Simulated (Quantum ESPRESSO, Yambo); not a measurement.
A series of runs on BN (P6_3/mmc).

```xyz
4
Lattice="2.5040 0.0000 0.0000 -1.2520 2.1685 0.0000 0.0000 0.0000 6.6612" Properties=species:S:1:pos:R:3 pbc="T T T"
B     0.0000    1.4457    1.6653
B     1.2520    0.7228    4.9959
N     0.0000    1.4457    4.9959
N     1.2520    0.7228    1.6653
```

The cell and positions come from the Crystallography Open Database and are kept as given unless a step says otherwise.

G0W0 on PBE (6×6×2 mesh, Godby-Needs plasmon pole) with the bands raised and the other setting held. Program: Yambo 5.3.0.

```csv
run,1000 / bands,G0W0 gap (eV)
"434 bands, screening to 210.9 eV",2.304,5.779
"206 bands, screening to 210.9 eV",4.854,5.737
"115 bands, screening to 210.9 eV",8.696,5.674
"61 bands, screening to 210.9 eV",16.39,5.592
"32 bands, screening to 210.9 eV",31.25,5.584
```

**Question.** Fit the values against 1000 / bands by a straight line and predict the withheld run, 313 bands, screening to 210.9 eV (1000 / bands = 3.195). How good is the prediction?

Least squares: the means are x = 12.7 and y = 5.673 eV; Σ(x − x̄)(y − ȳ) = -3.556 and Σ(x − x̄)² = 543.4, so the slope is -0.006543.

G0W0: 5.756 −0.00654 x eV, with an r.m.s. residual of 0.036 eV. It predicts 5.736 eV; the run gave 5.767 eV, a miss of +0.031 eV, 16 % of the range of the series. The form holds roughly.

With all rows in place the slope between neighbours lies between -0.0179 and -0.0005327, so the series is no line and its intercept is not to be trusted; the two rows nearest to it give 5.812 eV.

Bands and cutoff are coupled, so one setting never gives the basis limit.

Limits: not at the basis limit; coarse k mesh.

Wall times in the study that this comes from, which may hold more runs than are used here (PBE, BN, 4 atoms, cutoff 72 Ry), all on 4 MPI ranks of Arm Neoverse V1, shared host:

| program | run | k-mesh | bands | wall time |
| --- | --- | --- | --- | --- |
| Quantum ESPRESSO's pw.x | SCF | 9×9×4 | – | 6.2 s |
| Quantum ESPRESSO's pw.x | states at fixed density | 6×6×2 | 434 | 88 s |

Each time is that of one step. Some steps read the files of earlier runs, which need not all be listed here.

[Paths, hosts, dates, memory and timing lines, banners, echoed tables and standing remarks are left out of the program output.]

[Logs are printed without paths, hosts, clocks, repeated set-up lines and the standing remarks that a program may print on its own settings, such as how far it seeks lower states.]

[Runs of the session that timed out or met a known fault of the program may be left out.]

[Hosts, paths, dates, database ids (printed as entryN), source tags and the programs' standing remarks are cut or masked in the printed files.]

[This study's Quantum ESPRESSO runs used version 7.5.]
